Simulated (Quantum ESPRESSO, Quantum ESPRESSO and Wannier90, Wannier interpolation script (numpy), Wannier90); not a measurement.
## AlFe3: intrinsic Hall effects

How large a transverse current does the Berry curvature of AlFe3 drive, and how does it follow the filling?

Method: PBE, plane waves, spinors with spin–orbit coupling; Wannier interpolation, in Quantum ESPRESSO and Wannier90.

### Step 1. The starting structure

Symmetry: Fm-3m, No. 225, cubic system. Conventional cell: a = 5.774 Å, b = 5.774 Å, c = 5.774 Å, α = 90.00°, β = 90.00°, γ = 90.00°. Nearest to Al lie 8 Fe at 2.50 Å. Nearest to Fe lie 8 Fe at 2.50 Å. Nearest to Fe lie 4 Al at 2.50 Å and 4 Fe at 2.50 Å. Farther neighbours are not listed.

The cell is taken from the Materials Project. The cell comes from a database of computed structures and need not be a phase that has been made.

### Step 2. SCF on spinors

Without spin–orbit coupling the anomalous Hall conductivity of a collinear magnet vanishes, so the run uses two-component states. It also sets the energy scale for the windows of the Wannier step. With the coupling on, the direction of the moments lowers the symmetry and decides which components may be finite.

Starting order: parallel moments, majority spin along (0.00, 0.00, 1.00).

scf.in reads:

```
&control
  calculation = 'scf', prefix = 'w', outdir = './tmp', pseudo_dir = './pseudo'
/
&system
  ibrav = 0, nat = 4, ntyp = 2
  ecutwfc = 77
  occupations = 'smearing', smearing = 'fd', degauss = 0.003675
  nbnd = 89
  noncolin = .true., lspinorb = .true.
  starting_magnetization(2) = 0.262, angle1(2) = 0.0000, angle2(2) = 0.0000
/
&electrons
  conv_thr = 1e-09, mixing_beta = 0.4, mixing_mode = 'plain', electron_maxstep = 100
/
CELL_PARAMETERS angstrom
 0.00000000 2.88714215 2.88714215
 2.88714215 0.00000000 2.88714215
 2.88714215 2.88714215 0.00000000
ATOMIC_SPECIES
 Al 1.0 Al.upf
 Fe 1.0 Fe.upf
ATOMIC_POSITIONS crystal
 Al 0.00000000 0.00000000 0.00000000
 Fe 0.50000000 0.50000000 0.50000000
 Fe 0.25000000 0.25000000 0.25000000
 Fe 0.75000000 0.75000000 0.75000000
K_POINTS automatic
 6 6 6 0 0 0
```

Run with:

```console
> OMP_NUM_THREADS=1 mpirun -n 4 pw.x -nk 4 -in scf.in > scf.out
```

Log:

```text
[excerpt: banner, timings and solver notes left out]
Program PWSCF v.7.5 starts
     bravais-lattice index     =            0
     lattice parameter (alat)  =       7.7158  a.u.
     unit-cell volume          =     324.8113 (a.u.)^3
     number of atoms/cell      =            4
     number of atomic types    =            2
     number of electrons       =        51.00
     number of Kohn-Sham states=           89
     kinetic-energy cutoff     =      77.0000  Ry
     charge density cutoff     =     308.0000  Ry
     scf convergence threshold =      1.0E-09
     mixing beta               =       0.4000
     number of iterations used =            8  plain     mixing
     Exchange-correlation= PBE
                           (   1   4   3   4   0   0   0)
     Noncollinear calculation with spin-orbit
     celldm(1)=   7.715819  celldm(2)=   0.000000  celldm(3)=   0.000000
     celldm(4)=   0.000000  celldm(5)=   0.000000  celldm(6)=   0.000000
     crystal axes: (cart. coord. in units of alat)
               a(1) = (   0.000000   0.707107   0.707107 )
               a(2) = (   0.707107   0.000000   0.707107 )
               a(3) = (   0.707107   0.707107   0.000000 )
     reciprocal axes: (cart. coord. in units 2 pi/alat)
               b(1) = ( -0.707107  0.707107  0.707107 )
               b(2) = (  0.707107 -0.707107  0.707107 )
               b(3) = (  0.707107  0.707107 -0.707107 )
     PseudoPot. # 1 for Al read from file:
     ./pseudo/Al.upf
     Pseudo is Norm-conserving + core correction, Zval =  3.0
     Generated using ONCVPSP code by D. R. Hamann
     PseudoPot. # 2 for Fe read from file:
     ./pseudo/Fe.upf
     Pseudo is Norm-conserving + core correction, Zval = 16.0
     Generated using ONCVPSP code by D. R. Hamann
     atomic species   valence    mass     pseudopotential
     Al                3.00     1.00000     Al( 1.00)
     Fe               16.00     1.00000     Fe( 1.00)
     16 Sym. Ops., with inversion, found
   Cartesian axes
     site n.     atom                  positions (alat units)
         1        Al     tau(   1) = (   0.0000000   0.0000000   0.0000000  )
         2        Fe     tau(   2) = (   0.7071068   0.7071068   0.7071068  )
         3        Fe     tau(   3) = (   0.3535534   0.3535534   0.3535534  )
         4        Fe     tau(   4) = (   1.0606602   1.0606602   1.0606602  )
     number of k points=    30  Fermi-Dirac smearing, width (Ry)=  0.0037
                       cart. coord. in units 2pi/alat
[... cut ...]
    14.2338  14.4386  14.5572  14.6102  14.7102  14.7411  14.8048  14.9648
    15.2329  15.3376  15.5462  15.5904  15.6466  15.7053  16.3659  16.9707
    17.0573  17.2447  17.5343  17.7286  17.7431  17.8691  21.7838  21.8363
    22.7315  22.7784  24.9921  25.2447  25.5580  25.7400  28.3398  28.5461
    29.5829  29.8173  30.0404  30.0718  30.3670  30.4933  31.6038  31.7134
    32.8599  33.0075  33.0761  33.1477  33.5452  33.6059  35.0038  35.2062
    35.7134
          k =-0.0000-0.7071 0.2357 (  3730 PWs)   bands (ev):
   -72.3165 -72.0551 -72.0531 -69.7350 -69.7328 -69.5964 -39.1262 -38.8986
   -38.8738 -38.6467 -38.4553 -38.4244 -37.9340 -37.6836 -37.6756 -36.0528
   -36.0404 -35.9420 -35.6206 -35.5793 -35.4893 -35.2583 -35.2210 -35.0871
     9.6576   9.9667  10.6715  11.0049  11.2997  11.7392  12.0602  12.2767
    12.6378  12.7484  12.8135  13.2176  13.4358  13.5865  14.0750  14.1939
    14.2269  14.4390  14.5648  14.6075  14.6992  14.7494  14.7942  14.9680
    15.2331  15.3429  15.5767  15.5846  15.6275  15.7020  16.3650  16.9834
    17.0441  17.2423  17.5332  17.7279  17.7466  17.8704  21.7839  21.8359
    22.7320  22.7781  24.9920  25.2447  25.5580  25.7399  28.3397  28.5461
    29.5829  29.8173  30.0403  30.0721  30.3671  30.4932  31.6036  31.7136
    32.8591  33.0079  33.0794  33.1448  33.5450  33.6059  35.0040  35.2062
    35.7787
     the Fermi energy is    15.8445 ev
!    total energy              =    -756.61658996 Ry
     estimated scf accuracy    <          2.1E-10 Ry
     smearing contrib. (-TS)   =      -0.00182023 Ry
     internal energy E=F+TS    =    -756.61476973 Ry
     The total energy is F=E-TS. E is the sum of the following terms:
     one-electron contribution =    -397.60888061 Ry
     hartree contribution      =     226.52628146 Ry
     xc contribution           =    -108.97083410 Ry
     ewald contribution        =    -476.56133647 Ry
     total magnetization       =     0.00     0.00     6.42 Bohr mag/cell
     absolute magnetization    =     7.18 Bohr mag/cell
     convergence has been achieved in  14 iterations
     XML data file, charge density, pseudopotentials, collected wavefunctions
     Called by init_run:
     Called by electrons:
     Called by c_bands:
     Called by *egterg:
     Called by h_psi:
                                        0.00s GPU  (     401 calls)
     General routines
     Parallel routines
=------------------------------------------------------------------------------=
   JOB DONE.
=------------------------------------------------------------------------------=
=------------------------------------------------------------------------------=
   JOB DONE.
=------------------------------------------------------------------------------=
```

Elapsed: 89 s, on 4 MPI ranks of Intel Xeon 6975P-C (Granite Rapids), shared host.

Read from the output:

```
Fermi energy           : 15.84 eV
magnetization          : 0, 0, 6.42 μB
absolute magnetization : 7.18 μB
```

Spin moment in the sphere by atom:

| atom | x (μB) | y (μB) | z (μB) | size |
| --- | --- | --- | --- | --- |
| Al1 | 0.00 | 0.00 | -0.10 | 0.10 |
| Fe2 | 0.00 | 0.00 | 2.47 | 2.47 |
| Fe3 | 0.00 | 0.00 | 2.14 | 2.14 |
| Fe4 | 0.00 | 0.00 | 2.14 | 2.14 |

The run ends ferromagnetic, in the typed pattern.

### Step 3. States along a path

A path that lies mostly off the mesh serves as the test of the interpolation.

bands.in reads:

```
&control
  calculation = 'bands', prefix = 'w', outdir = './tmp', pseudo_dir = './pseudo', verbosity = 'low'
/
&system
  ibrav = 0, nat = 4, ntyp = 2
  ecutwfc = 77
  occupations = 'smearing', smearing = 'fd', degauss = 0.003675
  nbnd = 89
  noncolin = .true., lspinorb = .true.
  starting_magnetization(2) = 0.262, angle1(2) = 0.0000, angle2(2) = 0.0000
/
&electrons
  conv_thr = 1e-09, mixing_beta = 0.4, mixing_mode = 'plain', electron_maxstep = 100, diago_full_acc = .true.
/
CELL_PARAMETERS angstrom
 0.00000000 2.88714215 2.88714215
 2.88714215 0.00000000 2.88714215
 2.88714215 2.88714215 0.00000000
ATOMIC_SPECIES
 Al 1.0 Al.upf
 Fe 1.0 Fe.upf
ATOMIC_POSITIONS crystal
 Al 0.00000000 0.00000000 0.00000000
 Fe 0.50000000 0.50000000 0.50000000
 Fe 0.25000000 0.25000000 0.25000000
 Fe 0.75000000 0.75000000 0.75000000
K_POINTS crystal_b
6
 0.00000000 0.00000000 0.00000000 10
 0.50000000 0.00000000 0.50000000 10
 0.62500000 0.25000000 0.62500000 10
 0.37500000 0.37500000 0.75000000 10
 0.00000000 0.00000000 0.00000000 10
 0.50000000 0.50000000 0.50000000 10
```

Run with:

```console
> OMP_NUM_THREADS=1 mpirun -n 4 pw.x -nk 4 -in bands.in > bands.out
```

Log:

```text
[excerpt: banner, timings and solver notes left out]
[banner, memory and clock lines left out]
     bravais-lattice index     =            0
     lattice parameter (alat)  =       7.7158  a.u.
     unit-cell volume          =     324.8113 (a.u.)^3
     number of atoms/cell      =            4
     number of atomic types    =            2
     number of electrons       =        51.00
     number of Kohn-Sham states=           89
     kinetic-energy cutoff     =      77.0000  Ry
     charge density cutoff     =     308.0000  Ry
     Exchange-correlation= PBE
[...]
14.4100  14.4371  14.4792  14.5288  14.5511  14.7354  14.7513  14.9142
    14.9275  15.3607  15.5919  15.7703  15.7927  17.2410  17.2426  17.5219
    17.5325  17.6007  20.2138  20.2530  20.4482  20.4577  21.0489  21.0713
    21.1817  21.6061  21.6326  21.7109  23.9820  24.8462  27.4084  27.4322
    27.6012  27.6211  29.8177  29.8562  30.2026  30.2648  30.2749  30.2826
    30.4707  30.5230  35.2568  35.2850  35.3474  35.3771  36.7564  37.1552
    37.1841
     XML data file, pseudopotentials, collected wavefunctions
                                        0.00s GPU  (     533 calls)
                                        0.00s GPU  (     533 calls)
```

Elapsed: 71 s, on 4 MPI ranks; 4.7 min of CPU time.

### Step 4. Non-self-consistent run

This interface needs every point of a uniform mesh, without symmetry, and many empty states for the outer window.

nscf.in reads:

```
&control
  calculation = 'nscf', prefix = 'w', outdir = './tmp', pseudo_dir = './pseudo', verbosity = 'low'
/
&system
  ibrav = 0, nat = 4, ntyp = 2
  ecutwfc = 77
  occupations = 'smearing', smearing = 'fd', degauss = 0.003675
  nbnd = 150
  noncolin = .true., lspinorb = .true.
  starting_magnetization(2) = 0.262, angle1(2) = 0.0000, angle2(2) = 0.0000
  nosym = .true., noinv = .true.
/
&electrons
  conv_thr = 1e-09, mixing_beta = 0.4, mixing_mode = 'plain', electron_maxstep = 100, diago_full_acc = .true.
/
CELL_PARAMETERS angstrom
 0.00000000 2.88714215 2.88714215
 2.88714215 0.00000000 2.88714215
 2.88714215 2.88714215 0.00000000
ATOMIC_SPECIES
 Al 1.0 Al.upf
 Fe 1.0 Fe.upf
ATOMIC_POSITIONS crystal
 Al 0.00000000 0.00000000 0.00000000
 Fe 0.50000000 0.50000000 0.50000000
 Fe 0.25000000 0.25000000 0.25000000
 Fe 0.75000000 0.75000000 0.75000000
K_POINTS crystal
64
 0.0000000000 0.0000000000 0.0000000000 0.01562500
 0.0000000000 0.0000000000 0.2500000000 0.01562500
 0.0000000000 0.0000000000 0.5000000000 0.01562500
 ... (the rest of the uniform mesh)
```

Run with:

```console
> OMP_NUM_THREADS=1 mpirun -n 4 pw.x -nk 4 -in nscf.in > nscf.out
```

Log:

```text
[excerpt: banner, timings and solver notes left out]
[banner, memory and clock lines left out]
     bravais-lattice index     =            0
     lattice parameter (alat)  =       7.7158  a.u.
     unit-cell volume          =     324.8113 (a.u.)^3
     number of atoms/cell      =            4
     number of atomic types    =            2
     number of electrons       =        51.00
     number of Kohn-Sham states=          150
     kinetic-energy cutoff     =      77.0000  Ry
     charge density cutoff     =     308.0000  Ry
[...]
48.4983  48.8072  49.2564  49.2797  49.4621  49.4824  50.5336  51.0467
    51.2972  51.3161  51.5616  51.5791  52.1945  52.3985  54.1669  54.2104
    54.6237  54.6787  54.7219  54.9374  55.8034  55.8192  55.9475  55.9634
    56.4079  56.7154  59.2576  59.2916  59.6168  59.6457  59.9246  60.0760
    60.0761  60.1022  60.4223  60.5181  60.5218  60.8261
     the Fermi energy is    15.7731 ev
     (compare with:    15.8445 eV, computed in scf)
     XML data file, pseudopotentials, collected wavefunctions
                                        0.00s GPU  (     589 calls)
                                        0.00s GPU  (     589 calls)
```

Elapsed: 2.9 min, on 4 MPI ranks.

### Step 5. Overlaps, projections and spin matrices

Overlaps between neighbouring points give spreads and the position operator; the spin matrices serve the spin current.

pw2wan.in reads:

```
&inputpp
  outdir = './tmp', prefix = 'w', seedname = 'w'
  write_mmn = .true., write_amn = .true., write_spn = .true., spn_formatted = .true.
/
```

Run with:

```console
> OMP_NUM_THREADS=1 mpirun -n 4 pw2wannier90.x -in pw2wan.in > pw2wannier90.out
```

Log:

```text
[excerpt: banner, timings and solver notes left out]
[banner, memory and clock lines left out]
     Reading nscf_save data
     ./tmp/w.save/
     IMPORTANT: XC functional enforced from input :
     Exchange-correlation= PBE
                           (   1   4   3   4   0   0   0)
     Any further DFT definition will be discarded
     Please, verify this is what you really want
     Reading collected, re-writing distributed wavefunctions
      Spin CASE ( non-collinear )
  Wannier mode is: standalone
  -----------------
  *** Reading nnkp
  -----------------
[...]
0.000000    0.000000    0.000000  1  1  1    1.000000
[... cut ...]
  *** Compute  A projections
  Number of local k points =       64
  AMN calculated
  ---------------
  *** Compute  M
  ---------------
  Number of local k points =       64
  MMN calculated
  ------------------
  *** Compute  Spin
  ------------------
  Number of local k points =       64
  SPIN calculated
  *** Orbital terms are not computed
  *** SHC terms are not computed
  ----------------
  *** Write bands
  ----------------
  *** Plot info is not printed
  *** Parity info is not printed
  ------------
  *** Stop pp
  ------------
     Internal routines:
     Internal routines:
```

Elapsed: 43 s, on 4 MPI ranks.

### Step 6. Wannier90

The subspace is chosen for smoothness across the zone with the frozen states kept; with no localisation steps the functions are the projections of the trial orbitals on that subspace.

w.win reads:

```
num_wann = 62
num_bands = 126
exclude_bands = 1-24
dis_win_max = 59.04
dis_froz_max = 18.84
dis_num_iter = 100
dis_conv_tol = 1e-7
dis_mix_ratio = 0.8
num_iter = 0
conv_tol = 1e-6
conv_window = 4
num_print_cycles = 50
guiding_centres = true
spinors = true
spn_formatted = true
write_u_matrices = true
begin projections
f=0.000000,0.000000,0.000000:s;p
f=0.500000,0.500000,0.500000:s;p;d
f=0.250000,0.250000,0.250000:s;p;d
f=0.750000,0.750000,0.750000:s;p;d
end projections
begin unit_cell_cart
ang
 0.00000000 2.88714215 2.88714215
 2.88714215 0.00000000 2.88714215
 2.88714215 2.88714215 0.00000000
end unit_cell_cart
begin atoms_frac
Al 0.00000000 0.00000000 0.00000000
Fe 0.50000000 0.50000000 0.50000000
Fe 0.25000000 0.25000000 0.25000000
Fe 0.75000000 0.75000000 0.75000000
end atoms_frac
mp_grid = 4 4 4
begin kpoints
 0.0000000000 0.0000000000 0.0000000000
 0.0000000000 0.0000000000 0.2500000000
 0.0000000000 0.0000000000 0.5000000000
 ... (the rest of the uniform mesh)
end kpoints
```

Run with:

```console
> OMP_NUM_THREADS=1 mpirun -n 4 wannier90.x w > wannier90.out
```

Log:

```text
[excerpt: banners, tables of k-points and intermediate centres left out]
                                    SYSTEM
                                    ------
                              Lattice Vectors (Ang)
                    a_1     0.000000   2.887142   2.887142
                    a_2     2.887142   0.000000   2.887142
                    a_3     2.887142   2.887142   0.000000
                   Unit Cell Volume:      48.13207  (Ang^3)
                        Reciprocal-Space Vectors (Ang^-1)
                    b_1    -1.088132   1.088132   1.088132
                    b_2     1.088132  -1.088132   1.088132
                    b_3     1.088132   1.088132  -1.088132
 *----------------------------------------------------------------------------*
 |   Site       Fractional Coordinate          Cartesian Coordinate (Ang)     |
 +----------------------------------------------------------------------------+
 | al   1   0.00000   0.00000   0.00000   |    0.00000   0.00000   0.00000    |
 | fe   1   0.50000   0.50000   0.50000   |    2.88714   2.88714   2.88714    |
 | fe   2   0.25000   0.25000   0.25000   |    1.44357   1.44357   1.44357    |
 | fe   3   0.75000   0.75000   0.75000   |    4.33071   4.33071   4.33071    |
 *----------------------------------------------------------------------------*
[... cut ...]
  WF centre and spread   44  (  1.443571,  1.443571,  1.443571 )     0.59531566
  WF centre and spread   45  (  4.330713,  4.330713,  4.330713 )     1.65455130
  WF centre and spread   46  (  4.330713,  4.330713,  4.330713 )     1.72249899
  WF centre and spread   47  (  4.330713,  4.330713,  4.330713 )     1.71229213
  WF centre and spread   48  (  4.330713,  4.330713,  4.330713 )     1.76877996
  WF centre and spread   49  (  4.330713,  4.330713,  4.330713 )     1.71230356
  WF centre and spread   50  (  4.330713,  4.330713,  4.330713 )     1.76879186
  WF centre and spread   51  (  4.330713,  4.330713,  4.330713 )     1.71230356
  WF centre and spread   52  (  4.330713,  4.330713,  4.330713 )     1.76879186
  WF centre and spread   53  (  4.330713,  4.330713,  4.330713 )     0.54512032
  WF centre and spread   54  (  4.330713,  4.330713,  4.330713 )     0.60643099
  WF centre and spread   55  (  4.330713,  4.330713,  4.330713 )     0.55451392
  WF centre and spread   56  (  4.330713,  4.330713,  4.330713 )     0.59532201
  WF centre and spread   57  (  4.330713,  4.330713,  4.330713 )     0.55451392
  WF centre and spread   58  (  4.330713,  4.330713,  4.330713 )     0.59532201
  WF centre and spread   59  (  4.330713,  4.330713,  4.330713 )     0.54511855
  WF centre and spread   60  (  4.330713,  4.330713,  4.330713 )     0.60645551
  WF centre and spread   61  (  4.330713,  4.330713,  4.330713 )     0.55452675
  WF centre and spread   62  (  4.330713,  4.330713,  4.330713 )     0.59531566
  Sum of centres and spreads (155.905676,155.905676,155.905676 )    70.60031053
         Spreads (Ang^2)       Omega I      =    38.802041890
        ================       Omega D      =     0.000991345
                               Omega OD     =    31.797277295
    Final Spread (Ang^2)       Omega Total  =    70.600310530
 Writing checkpoint file w.chk... done
 *---------------------------------------------------------------------------*
 |                               PLOTTING                                    |
 *---------------------------------------------------------------------------*
 *===========================================================================*
 *===========================================================================*
 All done: wannier90 exiting
```

Wannier90's subspace iteration was stopped at its cap, which is common practice; the check of the interpolation is the first test of the model.

Read from the output:

```yaml
gauge_invariant_spread: 38.80 Å²
diagonal_spread: 9.91e-4 Å²
off_diagonal_spread: 31.80 Å²
total_spread: 70.60 Å²
```

(Part 1 of 3 ends here.)

[Logs and program files are shortened in this print: banners, set-up blocks, solver, clock and traceback lines can be left out without a mark of their own.]

[Logs are printed without paths, hosts, clocks, repeated set-up lines and the standing remarks that a program may print on its own settings, such as how far it seeks lower states.]

[Hosts, paths, dates, database ids (printed as entryN), source tags and the programs' standing remarks are cut or masked in the printed files.]

[Where a cell is said to come from a database of computed structures, the database is the Materials Project.]

[Lattice constants of own cells that a recipe calls measured were typed without a cited source.]
